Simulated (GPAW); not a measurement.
## A GW chain in GPAW: P2Ru (Pnnm)

How does a plane-wave GW calculation on P2Ru (Pnnm) run from the first input to the gap?

Calculated with GPAW 26.7.0; LDA and many-body steps on it, plane waves.

### 1. The structure

The structure is orthorhombic, space group Pnnm (No. 58). The conventional cell has a = 5.117 Å, b = 5.891 Å, c = 2.871 Å, α = 90.00°, β = 90.00°, γ = 90.00°. Nearest to P lie 1 P at 2.23 Å and 3 Ru at 2.35 to 2.37 Å. Nearest to Ru lie 6 P at 2.35 to 2.37 Å. Farther neighbours are not listed.

Structure file:

```cif
data_structure
_symmetry_space_group_name_H-M 'Pnnm'
_symmetry_Int_Tables_number 58
_cell_length_a 5.1169
_cell_length_b 5.8915
_cell_length_c 2.8709
_cell_angle_alpha 90.000
_cell_angle_beta 90.000
_cell_angle_gamma 90.000
_cell_volume 86.55
loop_
_atom_site_label
_atom_site_type_symbol
_atom_site_symmetry_multiplicity
_atom_site_Wyckoff_symbol
_atom_site_fract_x
_atom_site_fract_y
_atom_site_fract_z
_atom_site_occupancy
P1 P 4 g 0.16170 0.37270 0.00000 1
Ru1 Ru 2 a 0.00000 0.00000 0.00000 1
```

The cell and positions come from the Crystallography Open Database and are kept as given unless a step says otherwise.

### 2. Ground state

This step: GPAW 26.7.0; DFT, LDA, plane waves, PAW.

The ground-state density comes first.

The input, run.py:

```python
import json
import numpy as np
from gpaw.mpi import world
from ase import Atoms
from gpaw import GPAW, PW, FermiDirac

atoms = Atoms(['P', 'P', 'P', 'P', 'Ru', 'Ru'],
    cell=[[5.1169000000, 0.0000000000, 0.0000000000],
      [0.0000000000, 5.8915000000, 0.0000000000],
      [0.0000000000, 0.0000000000, 2.8709000000]],
    scaled_positions=[[0.1617000000, 0.3727000000, 0.0000000000],
      [0.8383000000, 0.6273000000, 0.0000000000],
      [0.6617000000, 0.1273000000, 0.5000000000],
      [0.3383000000, 0.8727000000, 0.5000000000],
      [0.0000000000, 0.0000000000, 0.0000000000],
      [0.5000000000, 0.5000000000, 0.5000000000]],
    pbc=(True, True, True))
calc = GPAW(mode=PW(450),
    xc='LDA',
    kpts={'size': (6, 4, 8), 'gamma': True},
    occupations=FermiDirac(0.001),
    nbands=-9,
    convergence={'density': 1e-6, 'bands': -3},
    maxiter=100,
    txt='gs.txt')
atoms.calc = calc
res = {'energy': atoms.get_potential_energy()}
kpts = calc.get_ibz_k_points()
res['kpts'] = kpts
res['eigenvalues'] = [calc.get_eigenvalues(kpt=k) for k in range(len(kpts))]
res['n_electrons'] = calc.get_number_of_electrons()
calc.write('gs.gpw')

if world.rank == 0:
    with open('result.json', 'w') as f:
        json.dump(res, f, default=lambda x: x.tolist())
```

Launch:

```sh
$ mpirun -n 8 gpaw python run.py
```

Numbers of over 12 decimals in the logs are rounded to 6 here.

The log of the run:

```text
__  _  _
 | _ |_)|_||  |
 |__||  | ||/\| - 26.7.0

Input parameters:
  mode=PW(ecut=450.000000),
  convergence={'density': 1e-06, 'bands': -3},
  kpts=MonkhorstPack(size=(6, 4, 8), gamma=True),
  maxiter=100,
  nbands=-9,
  occupations=Occupations(name='fermi-dirac', width=0.001, fixmagmom=False),
  xc=XC(name='LDA')
  [... matrices ...]
Diagonalizing LCAO Hamiltonian
Converting LCAO to pw mode
     .------------.
    /|            |
   / |            |
  /  |   P        |
 *   .---Ru-------.
 |  /     P   P  /
 | /            /
 |/  P         /
 Ru-----------*

Atoms  # Å, Bohr magnetons
|   | symbol |        x |        y |        z |    initial magnetic moments |
| 0 |      P | 0.827403 | 2.195762 | 0.000000 | ( 0.0000,  0.0000,  0.0000) |
| 1 |      P | 4.289497 | 3.695738 | 0.000000 | ( 0.0000,  0.0000,  0.0000) |
| 2 |      P | 3.385853 | 0.749988 | 1.435450 | ( 0.0000,  0.0000,  0.0000) |
| 3 |      P | 1.731047 | 5.141512 | 1.435450 | ( 0.0000,  0.0000,  0.0000) |
| 4 |     Ru | 0.000000 | 0.000000 | 0.000000 | ( 0.0000,  0.0000,  0.0000) |
| 5 |     Ru | 2.558450 | 2.945750 | 1.435450 | ( 0.0000,  0.0000,  0.0000) |

Unit cell  # Å
| periodic |        x |        y |        z |  lengths |    angles |
|      yes | 5.116900 | 0.000000 | 0.000000 | 5.116900 | 90.000000 |
|      yes | 0.000000 | 5.891500 | 0.000000 | 5.891500 | 90.000000 |
|      yes | 0.000000 | 0.000000 | 2.870900 | 2.870900 | 90.000000 |

Number of symmetries: 4
Symmetry operations  # r_c * U_cc + t_c -> r_c
|   | kind |            matrix            |
| 0 |  E   |  1, 0, 0,  0, 1, 0,  0, 0, 1 |
| 1 |  σ   |  1, 0, 0,  0, 1, 0,  0, 0,-1 |
| 2 |  C2  | -1, 0, 0,  0,-1, 0,  0, 0, 1 |
| 3 |  i   | -1, 0, 0,  0,-1, 0,  0, 0,-1 |

BZ-sampling:
  Number of BZ points: 192
  Number of IBZ points: 70

  Monkhorst-Pack size: [6, 4, 8]
  Monkhorst-Pack shift: [0.083333, 0.125, 0.0625]

K-points  # in reciprocal-cell coordinates
|     |                                coordinates |     weight |
|   0 | (  0.00000000,   0.00000000,   0.00000000) | 0.00520833 |
|   1 | (  0.00000000,   0.00000000,   0.12500000) | 0.01041667 |
|   2 | (  0.00000000,   0.00000000,   0.25000000) | 0.01041667 |
|   3 | (  0.00000000,   0.00000000,   0.37500000) | 0.01041667 |
|   4 | (  0.00000000,   0.00000000,   0.50000000) | 0.00520833 |
|   5 | (  0.00000000,   0.25000000,   0.00000000) | 0.01041667 |
|   6 | (  0.00000000,   0.25000000,   0.12500000) | 0.02083333 |
|   7 | (  0.00000000,   0.25000000,   0.25000000) | 0.02083333 |
|   8 | (  0.00000000,   0.25000000,   0.37500000) | 0.02083333 |
|   9 | (  0.00000000,   0.25000000,   0.50000000) | 0.01041667 |
| ... |                                            |            |
|  69 | (  0.50000000,   0.50000000,   0.50000000) | 0.00520833 |

Plane wave coefficients: 1906
Cutoff: 450.000000 eV

Spin-components: 1 (collinear spins)
Bands:           35
Projectors:      32
Spin-degeneracy: 2
Datatype:        complex128

  Storage: CPU
  Wave functions: 72_637_600 bytes (9_079_700 per core)
  Projectors: 53_959_360 bytes (6_744_920 per core)
  [... matrices ...]
Parallelization:
  kpt:    8
  domain: 1
  band:   1

Density:
  Valence electrons: 52.0
  Components: 1
  Grid points: [27 30 15]
  Charge: 0.0  # |e|

Potential:
  Grid points: [27 30 15]

species:
  P:
    name:    Phosphorus
    Z:       15.0
    valence: 5
    core:    10
    charge:  0.0  # [|e|]
    compensation charges:
      type: gauss
      rc: 0.30  # [Å]
      lmax: 2
    cutoffs:
      filter: 1.69  # [Å]
      core: 1.81  # [Å]
    projectors
    | kind |    occ | energy [eV] | rcut [Å] |
    |   3s |  2.000 |     -14.015 |    0.953 |
    |   3p |  3.000 |      -5.596 |    0.953 |
    |    s |        |      13.197 |    0.953 |
    |    p |        |      21.615 |    0.953 |
    |    d |        |       0.000 |    0.953 |

    Using partial waves for P as LCAO basis

  Ru:
    name:    Ruthenium
    Z:       44.0
    valence: 16
    core:    28
    charge:  0.0  # [|e|]
    compensation charges:
      type: gauss
      rc: 0.39  # [Å]
      lmax: 2
    cutoffs:
      filter: 2.16  # [Å]
      core: 1.30  # [Å]
    projectors
    | kind |    occ | energy [eV] | rcut [Å] |
    |   4s |  2.000 |     -76.385 |    1.281 |
    |   5s |  1.000 |      -4.507 |    1.281 |
    |   4p |  6.000 |     -46.536 |    1.286 |
    |   5p |  0.000 |      -1.033 |    1.286 |
    |   4d |  7.000 |      -5.402 |    1.254 |
    |    d |        |      21.810 |    1.254 |

    Using partial waves for Ru as LCAO basis

Reference energy: -283337.253140  # eV

eigensolver:
  PPCG
  Converge bands: -3
  niter=2

density mixing:
  MSR1-Mixer
  Pratt-step length: 0.05
  Maximum mixing coefficient: 0.75
  Old densities: 10
  SVD Regularization: 0.005
  Good broyden scale: 1.0
  Trust region scale: 1.0
  Backstep threshold: 4.0
  History deletion threshold: 6.0
  Fourier metric: weight=20.0, sigma=0.015

occupation numbers:
  Fermi-Dirac:
    width: 0.0010  # eV

poisson solver:
  ecut: 3600.000000  # eV

xc functional:
  name: None

Initialization done in: 1.390 s

convergence criteria:
- Maximum integral of absolute [dens]ity change: 1e-06 electrons / valence electron
- Maximum [total energy] change in last 3 cyles: 0.0005 eV / valence electron
- Maximum integral of absolute [eigenst]ate change: 4e-08 eV^2 / valence electron
maximum number of iterations: 100

SCF iterations
|iter     |     time |      energy | eigst |  dens |
|iter:   1|  |  -51.872008 | +0.79 |       |
|iter:   2|  |  -51.477648 | -1.01 | -1.06 |
|iter:   3|  |  -50.252877 | -1.12 | -1.10 |
|iter:   4|  |  -50.162855 | -2.15 | -1.51 |
|iter:   5|  |  -50.118410 | -2.33 | -1.80 |
|iter:   6|  |  -50.123504 | -2.70 | -2.39 |
|iter:   7|  |  -50.115302c| -3.06 | -2.40 |
|iter:   8|  |  -50.115258c| -4.72 | -3.05 |
|iter:   9|  |  -50.115257c| -5.88 | -3.48 |
|iter:  10|  |  -50.115258c| -7.13 | -4.36 |
|iter:  11|  |  -50.115258c| -7.32 | -4.74 |
|iter:  12|  |  -50.115258c| -7.66c| -5.14 |
|iter:  13|  |  -50.115258c| -8.48c| -5.75 |
|iter:  14|  |  -50.115258c| -8.91c| -6.47c|

Converged in 14 steps
SCF loop duration: 10.330 s (0.738 s/step)
Energy contributions relative to reference atoms: (reference = -283337.253140)
  [... matrices ...]
Energy contributions:
  Kinetic:          22.588888
  Coulomb:         -26.003861
  Zero:             -0.574133
  External:          0.000000
  Xc:              -46.126152
  Entropy:          -0.000000
  Spinorbit:         0.000000
  ----------------------------
  Free energy:     -50.115258
  Extrapolated:    -50.115258

dipole moment: (-17.944631, -20.661102, -25.603004)  # |e|*Ang

Fermi level: 10.003
Eigenvalues  # (at kpt = [0.000, 0.000, 0.000])
| band index |      eig [eV] | occ [0-2] |
|          0 |       -62.533 |     2.000 |
|        ... |               |           |
|         18 |         6.698 |     2.000 |
|         19 |         7.293 |     2.000 |
|         20 |         7.547 |     2.000 |
|         21 |         7.619 |     2.000 |
|         22 |         8.412 |     2.000 |
|         23 |         8.790 |     2.000 |
|         24 |         9.083 |     2.000 |
|         25 |         9.348 |     2.000 |
|         26 |        11.182 |     0.000 |
[...]
|         30 |        14.328 |     0.000 |
|         31 |        15.454 |     0.000 |
|         32 |        16.205 |     0.000 |
|         33 |        16.365 |     0.000 |
|         34 |        16.612 |     0.000 |

Gap: 0.436 eV
Transition (v -> c):
  (s=0, k=14, n=25, [0.00, 0.50, 0.50]) -> (s=0, k=2, n=26, [0.00, 0.00, 0.25])
Direct/indirect transitions are different
Direct gap: 0.931 eV
Transition at: (s=0, k=7, n=25, [0.00, 0.25, 0.25])
# Writing to gs.gpw (mode='')
  [... matrices ...]
```

Run time: 13 s. Hardware: 8 MPI ranks of Arm Neoverse V2, shared host; peak memory 1.4 GiB; 1.7 min of CPU time.

Numbers from this step:

- total energy: -50.1153 eV
- gap: 0.4355 eV
- k of the valence top: 0, 0.5, 0.5
- k of the conduction bottom: 0, 0, 0.25
- least direct gap: 0.9311 eV

The gap is indirect, with the least direct gap 0.50 eV higher.

### 3. Bands along the symmetry lines

Levels along a band path, at the cheap level, show where the edges lie and whether the meshes to come will hold them.

The input, run.py:

```python
import json
import numpy as np
from gpaw.mpi import world
from gpaw import GPAW

path = [[0.000000, 0.000000, 0.000000],
    [0.062500, 0.000000, 0.000000],
    [0.125000, 0.000000, 0.000000],
    [0.187500, 0.000000, 0.000000],
    [0.250000, 0.000000, 0.000000],
    [0.312500, 0.000000, 0.000000],
    [0.375000, 0.000000, 0.000000],
    [0.437500, 0.000000, 0.000000],
    [0.500000, 0.000000, 0.000000],
    [0.500000, 0.062500, 0.000000],
    [0.500000, 0.125000, 0.000000],
    [0.500000, 0.187500, 0.000000],
    [0.500000, 0.250000, 0.000000],
    [0.500000, 0.312500, 0.000000],
    [0.500000, 0.375000, 0.000000],
    [0.500000, 0.437500, 0.000000],
    [0.500000, 0.500000, 0.000000],
    [0.437500, 0.500000, 0.000000],
    [0.375000, 0.500000, 0.000000],
    [0.312500, 0.500000, 0.000000],
    [0.250000, 0.500000, 0.000000],
    [0.187500, 0.500000, 0.000000],
    [0.125000, 0.500000, 0.000000],
    [0.062500, 0.500000, 0.000000],
    [0.000000, 0.500000, 0.000000],
    [0.000000, 0.437500, 0.000000],
    [0.000000, 0.375000, 0.000000],
    [0.000000, 0.312500, 0.000000],
    [0.000000, 0.250000, 0.000000],
    [0.000000, 0.187500, 0.000000],
    [0.000000, 0.125000, 0.000000],
    [0.000000, 0.062500, 0.000000],
    [0.000000, 0.000000, 0.000000],
    [0.000000, 0.000000, 0.062500],
    [0.000000, 0.000000, 0.125000],
    [0.000000, 0.000000, 0.187500],
    [0.000000, 0.000000, 0.250000],
    [0.000000, 0.000000, 0.312500],
    [0.000000, 0.000000, 0.375000],
    [0.000000, 0.000000, 0.437500],
    [0.000000, 0.000000, 0.500000],
    [0.062500, 0.000000, 0.500000],
    [0.125000, 0.000000, 0.500000],
    [0.187500, 0.000000, 0.500000],
    [0.250000, 0.000000, 0.500000],
    [0.312500, 0.000000, 0.500000],
    [0.375000, 0.000000, 0.500000],
    [0.437500, 0.000000, 0.500000],
    [0.500000, 0.000000, 0.500000],
    [0.500000, 0.062500, 0.500000],
    [0.500000, 0.125000, 0.500000],
    [0.500000, 0.187500, 0.500000],
    [0.500000, 0.250000, 0.500000],
    [0.500000, 0.312500, 0.500000],
    [0.500000, 0.375000, 0.500000],
    [0.500000, 0.437500, 0.500000],
    [0.500000, 0.500000, 0.500000],
    [0.437500, 0.500000, 0.500000],
    [0.375000, 0.500000, 0.500000],
    [0.312500, 0.500000, 0.500000],
    [0.250000, 0.500000, 0.500000],
    [0.187500, 0.500000, 0.500000],
    [0.125000, 0.500000, 0.500000],
    [0.062500, 0.500000, 0.500000],
    [0.000000, 0.500000, 0.500000],
    [0.000000, 0.437500, 0.500000],
    [0.000000, 0.375000, 0.500000],
    [0.000000, 0.312500, 0.500000],
    [0.000000, 0.250000, 0.500000],
    [0.000000, 0.187500, 0.500000],
    [0.000000, 0.125000, 0.500000],
    [0.000000, 0.062500, 0.500000],
    [0.000000, 0.000000, 0.500000],
    [0.500000, 0.000000, 0.000000],
    [0.500000, 0.000000, 0.062500],
    [0.500000, 0.000000, 0.125000],
    [0.500000, 0.000000, 0.187500],
    [0.500000, 0.000000, 0.250000],
    [0.500000, 0.000000, 0.312500],
    [0.500000, 0.000000, 0.375000],
    [0.500000, 0.000000, 0.437500],
    [0.500000, 0.000000, 0.500000],
    [0.000000, 0.500000, 0.000000],
    [0.000000, 0.500000, 0.062500],
    [0.000000, 0.500000, 0.125000],
    [0.000000, 0.500000, 0.187500],
    [0.000000, 0.500000, 0.250000],
    [0.000000, 0.500000, 0.312500],
    [0.000000, 0.500000, 0.375000],
    [0.000000, 0.500000, 0.437500],
    [0.000000, 0.500000, 0.500000],
    [0.500000, 0.500000, 0.000000],
    [0.500000, 0.500000, 0.062500],
    [0.500000, 0.500000, 0.125000],
    [0.500000, 0.500000, 0.187500],
    [0.500000, 0.500000, 0.250000],
    [0.500000, 0.500000, 0.312500],
    [0.500000, 0.500000, 0.375000],
    [0.500000, 0.500000, 0.437500],
    [0.500000, 0.500000, 0.500000]]
calc = GPAW('gs.gpw').fixed_density(kpts=path,
    symmetry='off',
    nbands=36,
    convergence={'bands': 32},
    txt='bands.txt')
res = {}
kpts = calc.get_ibz_k_points()
res['kpts'] = kpts
res['eigenvalues'] = [calc.get_eigenvalues(kpt=k) for k in range(len(kpts))]
res['n_electrons'] = calc.get_number_of_electrons()

if world.rank == 0:
    with open('result.json', 'w') as f:
        json.dump(res, f, default=lambda x: x.tolist())
```

Launch:

```sh
$ mpirun -n 8 gpaw python run.py
```

The log of the run:

```text
Diagonalizing LCAO Hamiltonian
Converting LCAO to pw mode
convergence criteria:
- Maximum integral of absolute [eigenst]ate change: 4e-08 eV^2 / valence electron
maximum number of iterations: 100

SCF iterations
|iter     |     time |      energy | eigst |  dens |
|iter:   1|  |             | +0.62 |       |
|iter:   2|  |             | -1.02 |       |
|iter:   3|  |             | -2.10 |       |
[...]
|iter:   9|  |             | -6.58 |       |
|iter:  10|  |             | -7.30 |       |
|iter:  11|  |             | -7.91c|       |
SCF steps: 11
  __  _  _
 | _ |_)|_||  |
 |__||  | ||/\| - 26.7.0

Input parameters:
  mode=PW(ecut=450.000000),
  convergence={'bands': 32},
  gpts=array([27, 30, 15]),
  kpts=KPoints(kpts=array([[0.    , 0.    , 0.    ],
         [0.0625, 0.    , 0.    ],
         [0.125 , 0.    , 0.    ],
         [0.1875, 0.    , 0.    ],
         [0.25  , 0.    , 0.    ],
         [0.3125, 0.    , 0.    ],
         [0.375 , 0.    , 0.    ],
[...]
[0.5   , 0.0625, 0.    ],
[...]
[0.5   , 0.1875, 0.    ],
[...]
[0.5   , 0.3125, 0.    ],
[...]
[0.    , 0.    , 0.0625],
[...]
[0.    , 0.    , 0.1875],
[...]
[0.    , 0.    , 0.3125],
[...]
[0.1875, 0.5   , 0.5   ],
[...]
[0.0625, 0.5   , 0.5   ],
[...]
[0.    , 0.1875, 0.5   ],
[...]
[0.    , 0.0625, 0.5   ],
[...]
[0.5   , 0.5   , 0.25  ],
         [0.5   , 0.5   , 0.3125],
         [0.5   , 0.5   , 0.375 ],
         [0.5   , 0.5   , 0.4375],
         [0.5   , 0.5   , 0.5   ]])),
  maxiter=100,
  nbands=36,
  occupations=Occupations(name='fermi-dirac', width=0.001, fixmagmom=False),
  parallel={},
  symmetry=Symmetry(point_group=False, time_reversal=False),
  xc=XC(name='LDA')
```

The job ended after 15 s (8 MPI ranks; peak memory 1.6 GiB).

This step gave:

- gap: 0.4355 eV
- k of the valence top: 0, 0.5, 0.5
- k of the conduction bottom: 0, 0, 0.25
- least direct gap: 1.226 eV

The gap is 0.436 eV, as in the run before at this level.

Electronic bands along the path, in eV, zero at the top of the highest filled band:

```
    point  band 23  band 24  band 25  band 26  band 27  band 28  band 29  band 30
        Γ    -1.22    -0.84    -0.55    -0.28     1.55     3.06     3.45     3.94
  halfway    -1.01    -0.88    -0.60    -0.36     2.27     3.10     3.60     4.31
        X    -1.06    -1.06    -0.53    -0.53     3.80     3.80     3.85     3.85
  halfway    -1.05    -1.05    -0.47    -0.47     3.23     3.23     3.95     3.95
        S    -0.50    -0.50    -0.41    -0.41     2.62     2.62     4.09     4.09
  halfway    -0.99    -0.99    -0.51    -0.51     2.92     2.92     3.19     3.19
        Y    -0.63    -0.63    -0.62    -0.62     2.75     2.75     3.06     3.06
  halfway    -1.14    -0.83    -0.60    -0.46     1.99     3.09     3.23     3.57
        Γ    -1.22    -0.84    -0.55    -0.28     1.55     3.06     3.45     3.94
  halfway    -1.38    -1.31    -1.06    -0.89     0.44     0.78     3.11     3.17
        Z    -1.09    -1.09    -0.91    -0.91     1.13     1.13     3.02     3.02
  halfway    -1.66    -1.66    -1.11    -1.11     1.65     1.65     3.05     3.05
        U    -2.07    -2.07    -1.24    -1.24     2.01     2.01     3.31     3.31
  halfway    -1.59    -1.59    -0.73    -0.73     1.81     1.81     2.92     2.92
        R    -1.54    -1.54    -0.29    -0.29     1.51     1.51     2.69     2.69
  halfway    -1.56    -1.56    -0.53    -0.53     1.39     1.39     2.65     2.65
        T    -1.95    -1.95     0.00     0.00     1.30     1.30     1.92     1.92
  halfway    -1.36    -1.36    -1.04    -1.04     1.23     1.23     2.63     2.63
        Z    -1.09    -1.09    -0.91    -0.91     1.13     1.13     3.02     3.02
jump to X    -1.06    -1.06    -0.53    -0.53     3.80     3.80     3.85     3.85
  halfway    -1.55    -1.55    -1.22    -1.22     1.84     1.84     2.90     2.90
        U    -2.07    -2.07    -1.24    -1.24     2.01     2.01     3.31     3.31
jump to Y    -0.63    -0.63    -0.62    -0.62     2.75     2.75     3.06     3.06
  halfway    -1.47    -1.47    -0.26    -0.26     1.08     1.08     3.34     3.34
        T    -1.95    -1.95     0.00     0.00     1.30     1.30     1.92     1.92
jump to S    -0.50    -0.50    -0.41    -0.41     2.62     2.62     4.09     4.09
```

### 4. Empty states on the mesh, 4×4×6 mesh, 112 bands

The sums over transitions need many empty states on a uniform mesh; this step solves for them.

The input, run.py:

```python
import json
import numpy as np
from gpaw.mpi import world
from gpaw import GPAW

calc = GPAW('gs.gpw').fixed_density(kpts={'size': (4, 4, 6), 'gamma': True},
    nbands=130,
    convergence={'bands': 112},
    txt='nscf.txt')
calc.write('full.gpw', mode='all')
res = {}
kpts = calc.get_ibz_k_points()
res['kpts'] = kpts
res['eigenvalues'] = [calc.get_eigenvalues(kpt=k) for k in range(len(kpts))]
res['n_electrons'] = calc.get_number_of_electrons()

if world.rank == 0:
    with open('result.json', 'w') as f:
        json.dump(res, f, default=lambda x: x.tolist())
```

Launch:

```sh
$ mpirun -n 8 gpaw python run.py
```

The log of the run:

```text
Diagonalizing LCAO Hamiltonian
Converting LCAO to pw mode
convergence criteria:
- Maximum integral of absolute [eigenst]ate change: 4e-08 eV^2 / valence electron
maximum number of iterations: 100

SCF iterations
|iter     |     time |      energy | eigst |  dens |
|iter:   1|  |             | +3.66 |       |
|iter:   2|  |             | +2.44 |       |
|iter:   3|  |             | +1.31 |       |
[...]
|iter:  10|  |             | -6.12 |       |
|iter:  11|  |             | -7.01 |       |
|iter:  12|  |             | -7.47c|       |
SCF steps: 12
  __  _  _
 | _ |_)|_||  |
 |__||  | ||/\| - 26.7.0

Input parameters:
  mode=PW(ecut=450.000000),
  convergence={'bands': 112},
  gpts=array([27, 30, 15]),
  kpts=MonkhorstPack(size=(4, 4, 6), gamma=True),
  maxiter=100,
  nbands=130,
  occupations=Occupations(name='fermi-dirac', width=0.001, fixmagmom=False),
  parallel={},
  xc=XC(name='LDA')
# Writing to full.gpw (mode='all')
  [... matrices ...]

timing:  # [seconds]
  Total: 0.070  # ━━━━━━━━━━━━━━━━━━━━━━━━━━━━━━━━━━━━━━━━━━━━━━━━━━━━━━━━━━━
```

Elapsed: 27 s, on 8 MPI ranks; peak memory 1.7 GiB.

Numbers from this step:

```yaml
gap: 0.5268 eV
k_of_the_valence_top: 0, 0.5, 0.5
k_of_the_conduction_bottom: 0, 0, 0.1667
least_direct_gap: 1.167 eV
k_points_computed: 40
lowest_point_of_the_top_converged_band_above_the_valence_top: 45.32 eV
```

On this mesh the gap is 0.527 eV. The earlier step found 0.436 eV, so this mesh misses an edge.

(Part 1 of 2 ends here.)

[Paths, hosts, dates, memory and timing lines, banners, echoed tables and standing remarks are left out of the program output.]

[Logs are printed without paths, hosts, clocks, repeated set-up lines and the standing remarks that a program may print on its own settings, such as how far it seeks lower states.]

[Runs of the session that timed out or met a known fault of the program may be left out.]

[Hosts, paths, dates, database ids (printed as entryN), source tags and the programs' standing remarks are cut or masked in the printed files.]
